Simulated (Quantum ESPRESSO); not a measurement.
# BN: band edges against volume, part 2 of 3

How do the gap and the masses of BN follow its volume? The cell was relaxed beforehand at this level; its volume lies 1.5 % under that of the starting entry.

Quantum ESPRESSO 7.5; DFT PBEsol, scalar-relativistic, plane waves, GBRV ultrasoft pseudopotentials.

So far, gap (eV): step 4 (band edges, V/V0 = 1) 4.29; step 6 (cell volume -2.0 %) 4.31; step 8 (cell volume +2.0 %) 4.27.

### Step 10. Band edges, V/V0 = 0.96

bands.in reads:

```
&CONTROL
  verbosity = 'high'
  calculation = 'bands'
  prefix      = 'x'
  outdir      = './tmp'
  pseudo_dir  = './pseudo'
/
&SYSTEM
  nbnd = 12
  ibrav       = 0
  nat         = 2
  ntyp        = 2
  ecutwfc     = 45.0
  ecutrho     = 270.0
  occupations = 'smearing'
  smearing    = 'gaussian'
  degauss     = 0.001
/
&ELECTRONS
  diago_full_acc = .true.
  diago_thr_init = 1.0d-9
  conv_thr         = 1.0d-10
  mixing_beta      = 0.7
  electron_maxstep = 100
/
ATOMIC_SPECIES
 B      10.8100  B.upf
 N      14.0070  N.upf
CELL_PARAMETERS angstrom
     0.000000000    1.779303559    1.779303559
     1.779303559    0.000000000    1.779303559
     1.779303559    1.779303559    0.000000000
ATOMIC_POSITIONS crystal
 B      0.000000000   0.000000000   0.000000000
 N      0.250000000   0.250000000   0.250000000
K_POINTS crystal
 106
   0.000000000  0.500000000  0.500000000 1
   0.000000000  0.511327398  0.511327398 1
   0.011327398  0.500000000  0.511327398 1
   0.011327398  0.511327398  0.500000000 1
   0.008009680  0.508009680  0.516019360 1
  -0.008009680  0.508009680  0.500000000 1
   0.008009680  0.516019360  0.508009680 1
  -0.008009680  0.500000000  0.508009680 1
      [... 98 more points cut here ...]
```

Started as:

```
OMP_NUM_THREADS=1 mpirun -n 3 pw.x -nk 3 -in bands.in > bands.out
```

What it wrote:

```text
[banner, memory and clock lines left out]
Program PWSCF v.7.5

     Atomic positions and unit cell read from directory:
     ./tmp/x.save/

     Message from routine setup:
     using ibrav=0 with symmetry is DISCOURAGED, use correct ibrav instead

     G-vector sticks info

     bravais-lattice index     =            0
     lattice parameter (alat)  =       4.7551  a.u.
     unit-cell volume          =      76.0286 (a.u.)^3
     number of atoms/cell      =            2
     number of atomic types    =            2
     number of electrons       =         8.00
[...]
33.3561  40.0961  46.2258  46.2258

          k = 0.7071 0.0160-0.0000 (   388 PWs)   bands (ev):

    -2.9510   2.6213   6.7109   6.7137  16.2548  21.2664  30.5220  30.5344
    33.3558  40.0801  46.1644  46.2039

          k = 0.7071-0.0000 0.0160 (   388 PWs)   bands (ev):

    -2.9510   2.6213   6.7109   6.7137  16.2548  21.2664  30.5220  30.5344
    33.3558  40.0801  46.1644  46.2039

     [... levels at further points cut ...]
          k = 0.0069-0.0069-0.0069 (   387 PWs)   bands (ev):

    -8.8921  11.8868  11.8983  11.8983  20.8972  20.8972  20.8977  22.9740
    37.2910  39.9617  39.9617  40.5982

     XML data file, pseudopotentials, collected wavefunctions
```

The job ended after 4.2 s (3 MPI ranks of Intel Xeon at 2.80GHz (Skylake/Cascade Lake), shared host; peak memory 0.16 GiB).

Principal masses from central differences at 0.008 and 0.03 1/Å; none where several bands meet, where no mass tensor could be fitted or where the gap at the point is too small for a parabola; 0.04 and 0.08 1/Å away from Γ, extrapolated to zero step, since the plane-wave count jumps with k. Band extrema:

```tsv
band	point	k1	k2	k3	valleys in the zone	degeneracy	E - E_VBM (eV)	direct gap there (eV)	m1 (m_e)	m2 (m_e)	m3 (m_e)	DOS mass of one valley (m_e)	conductivity mass (m_e)	non-parabolicity (1/eV)
conduction	X	0	0.5	0.5	3	1	4.333	9.512	0.292	0.292	0.872	0.42	0.375	-
valence	Γ	0	0	0	1	3	0	8.992	-	-	-	-	-	-
```

The gap is 4.333 eV, +42 meV against the first member of the series.

### Step 11. Cell, V/V0 = 1.04

The cell differs from the one that the last finished run ended in (a 2.516 → 2.584 Å, b 2.516 → 2.584 Å, c 2.516 → 2.584 Å).

scf.in reads:

```
&CONTROL
  calculation = 'scf'
  prefix      = 'x'
  outdir      = './tmp'
  pseudo_dir  = './pseudo'
  tprnfor     = .true.
  tstress     = .true.
/
&SYSTEM
  ibrav       = 0
  nat         = 2
  ntyp        = 2
  ecutwfc     = 45.0
  ecutrho     = 270.0
  occupations = 'smearing'
  smearing    = 'gaussian'
  degauss     = 0.001
/
&ELECTRONS
  conv_thr         = 1.0d-10
  mixing_beta      = 0.7
  electron_maxstep = 100
/
ATOMIC_SPECIES
 B      10.8100  B.upf
 N      14.0070  N.upf
CELL_PARAMETERS angstrom
     0.000000000    1.827415972    1.827415972
     1.827415972    0.000000000    1.827415972
     1.827415972    1.827415972    0.000000000
ATOMIC_POSITIONS crystal
 B      0.000000000   0.000000000   0.000000000
 N      0.250000000   0.250000000   0.250000000
K_POINTS automatic
 8 8 8 0 0 0
```

Started as:

```
OMP_NUM_THREADS=1 mpirun -n 3 pw.x -nk 3 -in scf.in > scf.out
```

What it wrote:

```text
[banner, memory and clock lines left out]
Program PWSCF v.7.5

     Message from routine setup:
     using ibrav=0 with symmetry is DISCOURAGED, use correct ibrav instead

     G-vector sticks info

     bravais-lattice index     =            0
     lattice parameter (alat)  =       4.8837  a.u.
     unit-cell volume          =      82.3643 (a.u.)^3
     number of atoms/cell      =            2
     number of atomic types    =            2
[...]
Total force =     0.000000     Total SCF correction =     0.000000

     Computing stress (Cartesian axis) and pressure

          total   stress  (Ry/bohr**3)                   (kbar)     P=     -140.42
  -0.00095456  -0.00000000   0.00000000         -140.42       -0.00        0.00
  -0.00000000  -0.00095456  -0.00000000           -0.00     -140.42       -0.00
   0.00000000  -0.00000000  -0.00095456            0.00       -0.00     -140.42

     XML data file, charge density, pseudopotentials, collected wavefunctions
[key lines of the parts left out:]
!    total energy              =     -26.64656415 Ry
the Fermi energy is    14.0679 ev
convergence has been achieved in   8 iterations
```

Elapsed: 2.4 s, on 3 MPI ranks; peak memory 0.16 GiB; 6.5 s of CPU time.

The pressure is -14.04 GPa.

The run ends at a pressure of -14.04 GPa.

### Step 12. Band edges, V/V0 = 1.04

bands.in reads:

```
&CONTROL
  verbosity = 'high'
  calculation = 'bands'
  prefix      = 'x'
  outdir      = './tmp'
  pseudo_dir  = './pseudo'
/
&SYSTEM
  nbnd = 12
  ibrav       = 0
  nat         = 2
  ntyp        = 2
  ecutwfc     = 45.0
  ecutrho     = 270.0
  occupations = 'smearing'
  smearing    = 'gaussian'
  degauss     = 0.001
/
&ELECTRONS
  diago_full_acc = .true.
  diago_thr_init = 1.0d-9
  conv_thr         = 1.0d-10
  mixing_beta      = 0.7
  electron_maxstep = 100
/
ATOMIC_SPECIES
 B      10.8100  B.upf
 N      14.0070  N.upf
CELL_PARAMETERS angstrom
     0.000000000    1.827415972    1.827415972
     1.827415972    0.000000000    1.827415972
     1.827415972    1.827415972    0.000000000
ATOMIC_POSITIONS crystal
 B      0.000000000   0.000000000   0.000000000
 N      0.250000000   0.250000000   0.250000000
K_POINTS crystal
 106
   0.000000000  0.500000000  0.500000000 1
   0.000000000  0.511633691  0.511633691 1
   0.011633691  0.500000000  0.511633691 1
   0.011633691  0.511633691  0.500000000 1
   0.008226262  0.508226262  0.516452524 1
  -0.008226262  0.508226262  0.500000000 1
   0.008226262  0.516452524  0.508226262 1
  -0.008226262  0.500000000  0.508226262 1
      [... 98 more points cut here ...]
```

Started as:

```
OMP_NUM_THREADS=1 mpirun -n 3 pw.x -nk 3 -in bands.in > bands.out
```

What it wrote:

```text
[banner, memory and clock lines left out]
Program PWSCF v.7.5

     Atomic positions and unit cell read from directory:
     ./tmp/x.save/

     Message from routine setup:
     using ibrav=0 with symmetry is DISCOURAGED, use correct ibrav instead

     G-vector sticks info

     bravais-lattice index     =            0
     lattice parameter (alat)  =       4.8837  a.u.
     unit-cell volume          =      82.3643 (a.u.)^3
     number of atoms/cell      =            2
     number of atomic types    =            2
     number of electrons       =         8.00
[...]
30.6865  37.0690  43.4878  43.4878

          k = 0.7071 0.0165-0.0000 (   444 PWs)   bands (ev):

    -3.8176   1.8567   5.8171   5.8193  14.8786  19.5328  28.0003  28.0124
    30.6870  37.0548  43.4285  43.4661

          k = 0.7071 0.0000 0.0165 (   444 PWs)   bands (ev):

    -3.8176   1.8567   5.8171   5.8193  14.8786  19.5328  28.0003  28.0124
    30.6870  37.0548  43.4285  43.4661

     [... levels at further points cut ...]
          k = 0.0071-0.0071-0.0071 (   411 PWs)   bands (ev):

    -9.2657  10.5945  10.6061  10.6061  19.2276  19.2287  19.2287  20.3890
    34.5042  37.6887  37.6887  38.2900

     XML data file, pseudopotentials, collected wavefunctions
```

Elapsed: 4.8 s, on 3 MPI ranks; peak memory 0.16 GiB; 13 s of CPU time.

Principal masses from central differences at 0.008 and 0.03 1/Å; none where several bands meet, where no mass tensor could be fitted or where the gap at the point is too small for a parabola; 0.04 and 0.08 1/Å away from Γ, extrapolated to zero step, since the plane-wave count jumps with k. Band extrema:

```tsv
band	point	k1	k2	k3	valleys in the zone	degeneracy	E - E_VBM (eV)	direct gap there (eV)	m1 (m_e)	m2 (m_e)	m3 (m_e)	DOS mass of one valley (m_e)	conductivity mass (m_e)	non-parabolicity (1/eV)
conduction	X	0	0.5	0.5	3	1	4.249	9.031	0.297	0.297	0.902	0.43	0.382	-
valence	Γ	0	0	0	1	3	0	8.616	-	-	-	-	-	-
```

The gap is 4.249 eV, -42 meV against the first member of the series.

### Step 13. Cell, V/V0 = 0.94

The cell differs from the one that the last finished run ended in (a 2.584 → 2.499 Å, b 2.584 → 2.499 Å, c 2.584 → 2.499 Å).

Changes to scf.in since step 11:

```diff
@@ -27,5 +27,5 @@
 CELL_PARAMETERS angstrom
-     0.000000000    1.827415972    1.827415972
-     1.827415972    0.000000000    1.827415972
-     1.827415972    1.827415972    0.000000000
+     0.000000000    1.766860470    1.766860470
+     1.766860470    0.000000000    1.766860470
+     1.766860470    1.766860470    0.000000000
 ATOMIC_POSITIONS crystal
```

Started as:

```
OMP_NUM_THREADS=1 mpirun -n 3 pw.x -nk 3 -in scf.in > scf.out
```

What it wrote:

```text
[banner, memory and clock lines left out]
Program PWSCF v.7.5

     Message from routine setup:
     using ibrav=0 with symmetry is DISCOURAGED, use correct ibrav instead

     G-vector sticks info

     bravais-lattice index     =            0
     lattice parameter (alat)  =       4.7219  a.u.
     unit-cell volume          =      74.4446 (a.u.)^3
     number of atoms/cell      =            2
     number of atomic types    =            2
[...]
Total force =     0.000000     Total SCF correction =     0.000000

     Computing stress (Cartesian axis) and pressure

          total   stress  (Ry/bohr**3)                   (kbar)     P=      267.11
   0.00181574  -0.00000000  -0.00000000          267.11       -0.00       -0.00
  -0.00000000   0.00181574   0.00000000           -0.00      267.11        0.00
  -0.00000000  -0.00000000   0.00181574           -0.00       -0.00      267.11

     XML data file, charge density, pseudopotentials, collected wavefunctions
[key lines of the parts left out:]
!    total energy              =     -26.64394447 Ry
the Fermi energy is    16.2537 ev
convergence has been achieved in   8 iterations
```

Wall time 2.8 s (3 MPI ranks); peak memory 0.16 GiB; 7.5 s of CPU time.

The pressure is 26.71 GPa.

The run ends at a pressure of 26.71 GPa.

### Step 14. Band edges, V/V0 = 0.94

bands.in reads:

```
&CONTROL
  verbosity = 'high'
  calculation = 'bands'
  prefix      = 'x'
  outdir      = './tmp'
  pseudo_dir  = './pseudo'
/
&SYSTEM
  nbnd = 12
  ibrav       = 0
  nat         = 2
  ntyp        = 2
  ecutwfc     = 45.0
  ecutrho     = 270.0
  occupations = 'smearing'
  smearing    = 'gaussian'
  degauss     = 0.001
/
&ELECTRONS
  diago_full_acc = .true.
  diago_thr_init = 1.0d-9
  conv_thr         = 1.0d-10
  mixing_beta      = 0.7
  electron_maxstep = 100
/
ATOMIC_SPECIES
 B      10.8100  B.upf
 N      14.0070  N.upf
CELL_PARAMETERS angstrom
     0.000000000    1.766860470    1.766860470
     1.766860470    0.000000000    1.766860470
     1.766860470    1.766860470    0.000000000
ATOMIC_POSITIONS crystal
 B      0.000000000   0.000000000   0.000000000
 N      0.250000000   0.250000000   0.250000000
K_POINTS crystal
 106
   0.000000000  0.500000000  0.500000000 1
   0.000000000  0.511248183  0.511248183 1
   0.011248183  0.500000000  0.511248183 1
   0.011248183  0.511248183  0.500000000 1
   0.007953667  0.507953667  0.515907333 1
  -0.007953667  0.507953667  0.500000000 1
   0.007953667  0.515907333  0.507953667 1
  -0.007953667  0.500000000  0.507953667 1
      [... 98 more points cut here ...]
```

Started as:

```
OMP_NUM_THREADS=1 mpirun -n 3 pw.x -nk 3 -in bands.in > bands.out
```

What it wrote:

```text
[banner, memory and clock lines left out]
Program PWSCF v.7.5

     Atomic positions and unit cell read from directory:
     ./tmp/x.save/

     Message from routine setup:
     using ibrav=0 with symmetry is DISCOURAGED, use correct ibrav instead

     G-vector sticks info

     bravais-lattice index     =            0
     lattice parameter (alat)  =       4.7219  a.u.
     unit-cell volume          =      74.4446 (a.u.)^3
     number of atoms/cell      =            2
     number of atomic types    =            2
     number of electrons       =         8.00
[...]
34.0927  40.9261  46.9718  46.9718

          k = 0.7071 0.0159 0.0000 (   388 PWs)   bands (ev):

    -2.7142   2.8307   6.9560   6.9589  16.6305  21.7360  31.2111  31.2236
    34.0921  40.9095  46.9098  46.9499

          k = 0.7071 0.0000 0.0159 (   388 PWs)   bands (ev):

    -2.7142   2.8307   6.9560   6.9589  16.6305  21.7360  31.2111  31.2236
    34.0921  40.9095  46.9098  46.9499

     [... levels at further points cut ...]
          k = 0.0069-0.0069-0.0069 (   348 PWs)   bands (ev):

    -8.7887  12.2417  12.2533  12.2533  21.3515  21.3515  21.3522  23.6795
    38.0494  40.5821  40.5821  41.2271

     XML data file, pseudopotentials, collected wavefunctions
```

Run time: 5 s. Hardware: 3 MPI ranks; peak memory 0.16 GiB.

Principal masses from central differences at 0.008 and 0.03 1/Å; none where several bands meet, where no mass tensor could be fitted or where the gap at the point is too small for a parabola; 0.04 and 0.08 1/Å away from Γ, extrapolated to zero step, since the plane-wave count jumps with k. Band extrema:

```tsv
band	point	k1	k2	k3	valleys in the zone	degeneracy	E - E_VBM (eV)	direct gap there (eV)	m1 (m_e)	m2 (m_e)	m3 (m_e)	DOS mass of one valley (m_e)	conductivity mass (m_e)	non-parabolicity (1/eV)
conduction	X	0	0.5	0.5	3	1	4.353	9.643	0.29	0.29	0.865	0.418	0.373	-
valence	Γ	0	0	0	1	3	0	9.091	-	-	-	-	-	-
```

The gap is 4.353 eV, +62 meV against the first member of the series.

### Step 15. Cell, V/V0 = 1.06

The cell differs from the one that the last finished run ended in (a 2.499 → 2.601 Å, b 2.499 → 2.601 Å, c 2.499 → 2.601 Å).

Changes to scf.in since step 13:

```diff
@@ -27,5 +27,5 @@
 CELL_PARAMETERS angstrom
-     0.000000000    1.766860470    1.766860470
-     1.766860470    0.000000000    1.766860470
-     1.766860470    1.766860470    0.000000000
+     0.000000000    1.839055878    1.839055878
+     1.839055878    0.000000000    1.839055878
+     1.839055878    1.839055878    0.000000000
 ATOMIC_POSITIONS crystal
```

Started as:

```
OMP_NUM_THREADS=1 mpirun -n 3 pw.x -nk 3 -in scf.in > scf.out
```

What it wrote:

```text
[banner, memory and clock lines left out]
Program PWSCF v.7.5

     Message from routine setup:
     using ibrav=0 with symmetry is DISCOURAGED, use correct ibrav instead

     G-vector sticks info

     bravais-lattice index     =            0
     lattice parameter (alat)  =       4.9148  a.u.
     unit-cell volume          =      83.9482 (a.u.)^3
     number of atoms/cell      =            2
     number of atomic types    =            2
[...]
Total force =     0.000000     Total SCF correction =     0.000000

     Computing stress (Cartesian axis) and pressure

          total   stress  (Ry/bohr**3)                   (kbar)     P=     -201.50
  -0.00136975  -0.00000000  -0.00000000         -201.50       -0.00       -0.00
   0.00000000  -0.00136975  -0.00000000            0.00     -201.50       -0.00
  -0.00000000  -0.00000000  -0.00136975           -0.00       -0.00     -201.50

     XML data file, charge density, pseudopotentials, collected wavefunctions
[key lines of the parts left out:]
!    total energy              =     -26.64472850 Ry
the Fermi energy is    13.6752 ev
convergence has been achieved in   8 iterations
```

The job ended after 2.7 s (3 MPI ranks; peak memory 0.16 GiB; 7.3 s of CPU time).

The pressure is -20.15 GPa.

The run ends at a pressure of -20.15 GPa.

### Step 16. Band edges, V/V0 = 1.06

bands.in reads:

```
&CONTROL
  verbosity = 'high'
  calculation = 'bands'
  prefix      = 'x'
  outdir      = './tmp'
  pseudo_dir  = './pseudo'
/
&SYSTEM
  nbnd = 12
  ibrav       = 0
  nat         = 2
  ntyp        = 2
  ecutwfc     = 45.0
  ecutrho     = 270.0
  occupations = 'smearing'
  smearing    = 'gaussian'
  degauss     = 0.001
/
&ELECTRONS
  diago_full_acc = .true.
  diago_thr_init = 1.0d-9
  conv_thr         = 1.0d-10
  mixing_beta      = 0.7
  electron_maxstep = 100
/
ATOMIC_SPECIES
 B      10.8100  B.upf
 N      14.0070  N.upf
CELL_PARAMETERS angstrom
     0.000000000    1.839055878    1.839055878
     1.839055878    0.000000000    1.839055878
     1.839055878    1.839055878    0.000000000
ATOMIC_POSITIONS crystal
 B      0.000000000   0.000000000   0.000000000
 N      0.250000000   0.250000000   0.250000000
K_POINTS crystal
 106
   0.000000000  0.500000000  0.500000000 1
   0.000000000  0.511707793  0.511707793 1
   0.011707793  0.500000000  0.511707793 1
   0.011707793  0.511707793  0.500000000 1
   0.008278660  0.508278660  0.516557320 1
  -0.008278660  0.508278660  0.500000000 1
   0.008278660  0.516557320  0.508278660 1
  -0.008278660  0.500000000  0.508278660 1
      [... 98 more points cut here ...]
```

Started as:

```
OMP_NUM_THREADS=1 mpirun -n 3 pw.x -nk 3 -in bands.in > bands.out
```

What it wrote:

```text
[banner, memory and clock lines left out]
Program PWSCF v.7.5

     Atomic positions and unit cell read from directory:
     ./tmp/x.save/

     Message from routine setup:
     using ibrav=0 with symmetry is DISCOURAGED, use correct ibrav instead

     G-vector sticks info

     bravais-lattice index     =            0
     lattice parameter (alat)  =       4.9148  a.u.
     unit-cell volume          =      83.9482 (a.u.)^3
     number of atoms/cell      =            2
     number of atomic types    =            2
     number of electrons       =         8.00
[...]
30.0813  36.3780  42.8588  42.8588

          k = 0.7071 0.0166-0.0000 (   444 PWs)   bands (ev):

    -4.0162   1.6820   5.6130   5.6151  14.5629  19.1320  27.4228  27.4348
    30.0820  36.3642  42.8000  42.8372

          k = 0.7071 0.0000 0.0166 (   444 PWs)   bands (ev):

    -4.0162   1.6820   5.6130   5.6151  14.5629  19.1320  27.4228  27.4348
    30.0820  36.3642  42.8000  42.8372

     [... levels at further points cut ...]
          k = 0.0072-0.0072-0.0072 (   411 PWs)   bands (ev):

    -9.3503  10.2997  10.3114  10.3114  18.8430  18.8448  18.8448  19.7962
    33.8633  37.1665  37.1665  37.7594

     XML data file, pseudopotentials, collected wavefunctions
```

It took 4.9 s on 3 MPI ranks; peak memory 0.16 GiB; 14 s of CPU time.

Principal masses from central differences at 0.008 and 0.03 1/Å; none where several bands meet, where no mass tensor could be fitted or where the gap at the point is too small for a parabola; 0.04 and 0.08 1/Å away from Γ, extrapolated to zero step, since the plane-wave count jumps with k. Band extrema:

```tsv
band	point	k1	k2	k3	valleys in the zone	degeneracy	E - E_VBM (eV)	direct gap there (eV)	m1 (m_e)	m2 (m_e)	m3 (m_e)	DOS mass of one valley (m_e)	conductivity mass (m_e)	non-parabolicity (1/eV)
conduction	X	0	0.5	0.5	3	1	4.228	8.919	0.298	0.298	0.91	0.432	0.384	-
valence	Γ	0	0	0	1	3	0	8.527	-	-	-	-	-	-
```

The gap is 4.228 eV, -63 meV against the first member of the series.

### Step 17. Cell, V/V0 = 0.91

The cell differs from the one that the last finished run ended in (a 2.601 → 2.472 Å, b 2.601 → 2.472 Å, c 2.601 → 2.472 Å).

Changes to scf.in since step 15:

```diff
@@ -27,5 +27,5 @@
 CELL_PARAMETERS angstrom
-     0.000000000    1.839055878    1.839055878
-     1.839055878    0.000000000    1.839055878
-     1.839055878    1.839055878    0.000000000
+     0.000000000    1.747860498    1.747860498
+     1.747860498    0.000000000    1.747860498
+     1.747860498    1.747860498    0.000000000
 ATOMIC_POSITIONS crystal
```

Started as:

```
OMP_NUM_THREADS=1 mpirun -n 3 pw.x -nk 3 -in scf.in > scf.out
```

What it wrote:

```text
[banner, memory and clock lines left out]
Program PWSCF v.7.5

     Message from routine setup:
     using ibrav=0 with symmetry is DISCOURAGED, use correct ibrav instead

     G-vector sticks info

     bravais-lattice index     =            0
     lattice parameter (alat)  =       4.6711  a.u.
     unit-cell volume          =      72.0687 (a.u.)^3
     number of atoms/cell      =            2
     number of atomic types    =            2
[...]
Total force =     0.000000     Total SCF correction =     0.000000

     Computing stress (Cartesian axis) and pressure

          total   stress  (Ry/bohr**3)                   (kbar)     P=      431.66
   0.00293437  -0.00000000   0.00000000          431.66       -0.00        0.00
   0.00000000   0.00293437  -0.00000000            0.00      431.66       -0.00
   0.00000000  -0.00000000   0.00293437            0.00       -0.00      431.66

     XML data file, charge density, pseudopotentials, collected wavefunctions
[key lines of the parts left out:]
!    total energy              =     -26.63831142 Ry
the Fermi energy is    16.9925 ev
convergence has been achieved in   8 iterations
```

It took 2.7 s on 3 MPI ranks; peak memory 0.16 GiB.

The pressure is 43.17 GPa.

The run ends at a pressure of 43.17 GPa.

(Part 2 of 3 ends here.)

[Launcher and loader lines and one remark on files are left out of these logs.]

[Logs are printed without paths, hosts, clocks, repeated set-up lines and the standing remarks that a program may print on its own settings, such as how far it seeks lower states.]

[Hosts, paths, dates, database ids (printed as entryN), source tags and the programs' standing remarks are cut or masked in the printed files.]
